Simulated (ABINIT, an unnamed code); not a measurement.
# P2Ru (Pnnm): bands and cutoff in G0W0 with ABINIT, part 2 of 2

Wanted: a converged G0W0 gap of P2Ru (Pnnm), or an estimate of the limit.

ABINIT 10.8.3; LDA and many-body steps on it, plane waves. Known limits of the many-body steps: not at the basis limit; no spin polarisation; d states lean on the start; no spin-orbit coupling; coarse k mesh.

So far. Step 3 (Screening, 4×2×4 mesh, 73 bands, screening to 95.2 eV): Local fields lower ε∞ by 5 %. On a Γ-centred mesh this coarse the value itself is usually too large, while a short band sum pulls it down. Step 4 (73 bands, 95.2 eV): The gap on the mesh goes from 0.46 eV to 0.85 eV, a correction of +0.39 eV.

## 6. 181 bands, 176.9 eV

This step: G0W0 on LDA, plane waves, norm-conserving pseudopotentials.

The input, run.abi:

```
acell 3*1.0 Angstrom
rprim 
  5.116900000000 0.000000000000 0.000000000000
  0.000000000000 5.891500000000 0.000000000000
  0.000000000000 0.000000000000 2.870900000000
ntypat 2
znucl 15 44
natom 6
typat 1 1 1 1 2 2
xred 
  0.161700000000 0.372700000000 0.000000000000
  0.838300000000 0.627300000000 0.000000000000
  0.661700000000 0.127300000000 0.500000000000
  0.338300000000 0.872700000000 0.500000000000
  0.000000000000 0.000000000000 0.000000000000
  0.500000000000 0.500000000000 0.500000000000
pp_dirpath "pseudos"
pseudos "P.upf, Ru.upf"
ecut 40
ngkpt 4 2 4
nshiftk 1
shiftk 0 0 0
kptopt 1
chksymbreak 0
istwfk *1
occopt 1
irdwfk 1
optdriver 4
nband 181
gwcalctyp 0
ecutsigx 40
symsigma 1
nkptgw 3
kptgw 
  0.0000000000 0.5000000000 0.5000000000
  0.0000000000 0.0000000000 0.2500000000
  0.0000000000 0.0000000000 0.0000000000
bdgw 
  25 28
  25 28
  25 28
ecuteps 6.5
irdscr 1
ppmodel 1
indata_prefix "in"
outdata_prefix "out"
tmpdata_prefix "tmp"
```

Run with:

```sh
$ OMP_NUM_THREADS=1 mpirun -n 16 abinit run.abi > log
```

Numbers of over 12 decimals in the logs are rounded to 6 here.

Output:

```text
.Version 10.8.3 of ABINIT. v10.8.2 released Aug 2026.

 Symmetries : space group Pn n m (# 58); Bravais oP (primitive ortho.)
[... echo of the input left out ...]
== DATASET  1 ==================================================================
-   mpi_nproc: 16, omp_nthreads: 1 (-1 if OMP is not activated)

--- !DatasetInfo
iteration_state: {dtset: 1, }
dimensions: {natom: 6, nkpt: 18, mband: 181, nsppol: 1, nspinor: 1, nspden: 1, mpw: 7104, }
cutoff_energies: {ecut:  40.0, pawecutdg:  -1.0, }
electrons: {nelect:   5.20000000E+01, charge:   0.00000000E+00, occopt:   1.00000000E+00, tsmear:   1.00000000E-02, }

 SIGMA: Calculation of the GW corrections

 Based on a program developped by R.W. Godby, V. Olevano, G. Onida, and L. Reining.
 Incorporated in ABINIT by V. Olevano, G.-M. Rignanese, and M. Torrent.
.Using double precision arithmetic ; gwpc =  8

[... cell and pseudopotentials left out ...]
--------------------------------------------------------------------------------

 ==== K-mesh for the wavefunctions ====
 Number of points in the irreducible wedge :    18
[... list of points left out ...]
 Together with  8 symmetry operations and time-reversal symmetry
 yields    32 points in the full Brillouin Zone.

 ==== Q-mesh for screening function ====
 Number of points in the irreducible wedge :    18
[... list of points left out ...]
 Together with  8 symmetry operations and time-reversal symmetry
 yields    32 points in the full Brillouin Zone.

 vcoul_init : cutoff-mode = AUXILIARY_FUNCTION
 q-points for optical limit:   1
     1)      0.000010    0.000020    0.000030
 setmesh: FFT mesh size selected  =    60x   64x   32
          total number of points  =       122880

 Number of electrons calculated from density =   52.0000; Expected =   52.0000
[...]
number of plane-waves for wavefunctions          7043
 number of bands                                   181
 number of q-points in IBZ                          18
 number of frequencies                               2
 number of real frequencies                          1
 number of imag frequencies                          1

 matrix elements of self-energy operator (all in [eV])

 Perturbative Calculation

--- !SelfEnergy_ee
iteration_state: {dtset: 1, }
kpoint     : [   0.000,    0.500,    0.500, ]
spin       : 1
KS_gap     :    1.336
QP_gap     :    2.464
Delta_QP_KS:    1.128
data: !SigmaeeData |
     Band     E0 <VxcDFT>   SigX SigC(E0)      Z dSigC/dE  Sig(E)    E-E0       E
       25  10.503 -13.249 -14.822   1.235   0.797  -0.255 -13.518  -0.269  10.234
       26  10.503 -13.249 -14.822   1.235   0.797  -0.255 -13.518  -0.269  10.234
       27  11.838 -19.937 -15.807  -3.016   0.772  -0.295 -19.078   0.860  12.698
[...]
--- !SelfEnergy_ee
iteration_state: {dtset: 1, }
kpoint     : [   0.000,    0.000,    0.250, ]
spin       : 1
KS_gap     :    1.342
QP_gap     :    2.030
Delta_QP_KS:    0.688
data: !SigmaeeData |
     Band     E0 <VxcDFT>   SigX SigC(E0)      Z dSigC/dE  Sig(E)    E-E0       E
[...]
--- !SelfEnergy_ee
iteration_state: {dtset: 1, }
kpoint     : [   0.000,    0.000,    0.000, ]
spin       : 1
KS_gap     :    1.832
QP_gap     :    1.317
Delta_QP_KS:   -0.515
data: !SigmaeeData |
     Band     E0 <VxcDFT>   SigX SigC(E0)      Z dSigC/dE  Sig(E)    E-E0       E
[...]
27  12.069 -12.396  -8.812  -3.544   0.792  -0.263 -12.365   0.032  12.100
       28  13.580 -12.538  -8.136  -4.343   0.785  -0.274 -12.492   0.046  13.626

== END DATASET(S) ==============================================================
================================================================================

 -outvars: echo values of variables after computation  --------
           etotal      0.0000000000E+00
            nband         181
             nkpt          18
          spgroup          58
 [... the other variables as echoed above ...]

 Calculation completed.
```

This step gave:

```yaml
g0w0_gap_on_the_points_computed: 0.8230 eV
starting_gap_on_the_mesh: 0.4607 eV
k_of_the_valence_top: 0, 0, 0
k_of_the_conduction_bottom: 0, 0, 0.25
z_at_the_valence_top: 0.765
z_at_the_conduction_bottom: 0.778
least_direct_g0w0_gap_on_the_computed_points: 1.316 eV
```

Against G0W0 in ABINIT (4×2×4 mesh, 73 bands, screening to 95.2 eV, Godby-Needs plasmon pole), the gap moves by −0.026 eV.

## 7. Screening, 4×2×4 mesh, 407 bands, screening to 272.1 eV

This step: RPA screening on LDA, plane waves, norm-conserving pseudopotentials.

run.abi, as its differences from that of step 6:

```diff
@@ -27,19 +27,8 @@
 irdwfk 1
-optdriver 4
-nband 181
-gwcalctyp 0
-ecutsigx 40
-symsigma 1
-nkptgw 3
-kptgw 
-  0.0000000000 0.5000000000 0.5000000000
-  0.0000000000 0.0000000000 0.2500000000
-  0.0000000000 0.0000000000 0.0000000000
-bdgw 
-  25 28
-  25 28
-  25 28
-ecuteps 6.5
-irdscr 1
-ppmodel 1
+optdriver 3
+nband 407
+ecuteps 10
+inclvkb 2
+awtr 1
+symchi 1
 indata_prefix "in"
```

Output:

```text
.Version 10.8.3 of ABINIT. v10.8.2 released Aug 2026.

 Symmetries : space group Pn n m (# 58); Bravais oP (primitive ortho.)
[... echo of the input left out ...]
== DATASET  1 ==================================================================
-   mpi_nproc: 16, omp_nthreads: 1 (-1 if OMP is not activated)

--- !DatasetInfo
iteration_state: {dtset: 1, }
dimensions: {natom: 6, nkpt: 18, mband: 407, nsppol: 1, nspinor: 1, nspden: 1, mpw: 7104, }
cutoff_energies: {ecut:  40.0, pawecutdg:  -1.0, }
[...]
--------------------------------------------------------------------------------
[... chi0 elements left out ...]
 For q-point:  0.000010 0.000020 0.000030
  dielectric constant =  14.6148
  dielectric constant without local fields =  15.4918

  Average fulfillment of the sum rule on Im[epsilon] for q-point    1 :     87.56  [%]
[... wings left out ...]
  q-point number  2        q = ( 0.250000, 0.000000, 0.000000) [r.l.u.]
--------------------------------------------------------------------------------
[... chi0 elements left out ...]
  Average fulfillment of the sum rule on Im[epsilon] for q-point    2 :     91.07  [%]

 [... 16 further q-points ...]
```

Hardware: 16 MPI ranks.

Numbers from this step:

| Item | Value |
| --- | --- |
| ε∞ with local fields, on this mesh, along the program's q direction | 14.61 |
| the same without local fields | 15.49 |
| plasma frequency | 28.78 eV |
| plane waves in the screening matrix | 861 |

## 8. 407 bands, 272.1 eV

This step: G0W0 on LDA, plane waves, norm-conserving pseudopotentials.

run.abi, as its differences from that of step 7:

```diff
@@ -27,8 +27,19 @@
 irdwfk 1
-optdriver 3
+optdriver 4
 nband 407
+gwcalctyp 0
+ecutsigx 40
+symsigma 1
+nkptgw 3
+kptgw 
+  0.0000000000 0.5000000000 0.5000000000
+  0.0000000000 0.0000000000 0.2500000000
+  0.0000000000 0.0000000000 0.0000000000
+bdgw 
+  25 28
+  25 28
+  25 28
 ecuteps 10
-inclvkb 2
-awtr 1
-symchi 1
+irdscr 1
+ppmodel 1
 indata_prefix "in"
```

Output:

```text
.Version 10.8.3 of ABINIT. v10.8.2 released Aug 2026.

 Symmetries : space group Pn n m (# 58); Bravais oP (primitive ortho.)
[... echo of the input left out ...]
== DATASET  1 ==================================================================
-   mpi_nproc: 16, omp_nthreads: 1 (-1 if OMP is not activated)

--- !DatasetInfo
iteration_state: {dtset: 1, }
dimensions: {natom: 6, nkpt: 18, mband: 407, nsppol: 1, nspinor: 1, nspden: 1, mpw: 7104, }
cutoff_energies: {ecut:  40.0, pawecutdg:  -1.0, }
[...]
Band     E0 <VxcDFT>   SigX SigC(E0)      Z dSigC/dE  Sig(E)    E-E0       E
[...]
27  12.069 -12.396  -8.812  -3.827   0.790  -0.265 -12.588  -0.192  11.877
       28  13.580 -12.538  -8.136  -4.652   0.784  -0.275 -12.734  -0.196  13.384

== END DATASET(S) ==============================================================
================================================================================

 -outvars: echo values of variables after computation  --------
           etotal      0.0000000000E+00
            nband         407
             nkpt          18
          spgroup          58
 [... the other variables as echoed above ...]

 Calculation completed.
```

Hardware: 16 MPI ranks.

This step gave:

```
G0W0 gap on the points computed              : 0.8370 eV
starting gap on the mesh                     : 0.4607 eV
k of the valence top                         : 0, 0, 0
k of the conduction bottom                   : 0, 0, 0.25
least direct G0W0 gap on the computed points : 1.389 eV
```

Against G0W0 in ABINIT (4×2×4 mesh, 181 bands, screening to 176.9 eV, Godby-Needs plasmon pole), the gap moves by +0.014 eV.

## 9. Side by side

| run | mesh | bands | screening cutoff (eV) | DFT gap (eV) | gap on the mesh (eV) | direct (eV) | ε∞ used |
| --- | --- | --- | --- | --- | --- | --- | --- |
| 73 bands, 95.2 eV | 4×2×4 | 73 | 95.2 | 0.461 | 0.849 | 1.441 | 14.64 |
| 181 bands, 176.9 eV | 4×2×4 | 181 | 176.9 | 0.461 | 0.823 | 1.316 | 14.61 |
| 407 bands, 272.1 eV | 4×2×4 | 407 | 272.1 | 0.461 | 0.837 | 1.389 | 14.61 |

## 10. Results

| Quantity | Value |
| --- | --- |
| 73 bands, 95.2 eV | 0.849 eV |
| 181 bands, 176.9 eV | 0.823 eV |
| 407 bands, 272.1 eV | 0.837 eV |
| known limits | not at the basis limit; no spin polarisation; d states lean on the start; no spin-orbit coupling; coarse k mesh |

**Reading.** From the first rung to the last the gap moves by −0.01 eV. The gap turns back along the series, so no limit is drawn from it. In the G0W0 runs levels were corrected at 3 k points alone, so a gap called «on the mesh» is the least over those, and an edge elsewhere would be missed. The 4×2×4 mesh is coarse for this cell, which bears on the long-range parts of exchange and screening. The runs have no spin polarisation. For a closed low-spin shell that is the natural state; where a d or f shell is open it is a constraint, and the gap is then not the crystal's own. With d states at the gap, one-shot GW leans hard on its start. The many-body steps are scalar-relativistic: spin-orbit coupling is not in them.

[Paths, hosts, dates, memory and timing lines, banners, echoed tables and standing remarks are left out of the program output.]

[Logs are printed without paths, hosts, clocks, repeated set-up lines and the standing remarks that a program may print on its own settings, such as how far it seeks lower states.]

[Runs of the session that timed out or met a known fault of the program may be left out.]

[Hosts, paths, dates, database ids (printed as entryN), source tags and the programs' standing remarks are cut or masked in the printed files.]

[G0W0 gaps are taken among the corrected bands and points alone; a level outside them can change the order at an edge.]

[Where the unnamed code stands beside ABINIT at settings called matched, ABINIT's density can come from a denser mesh and the files from another edition; pairs whose starting gaps differed by over 0.03 eV were left out, so agreement reads better than it is.]
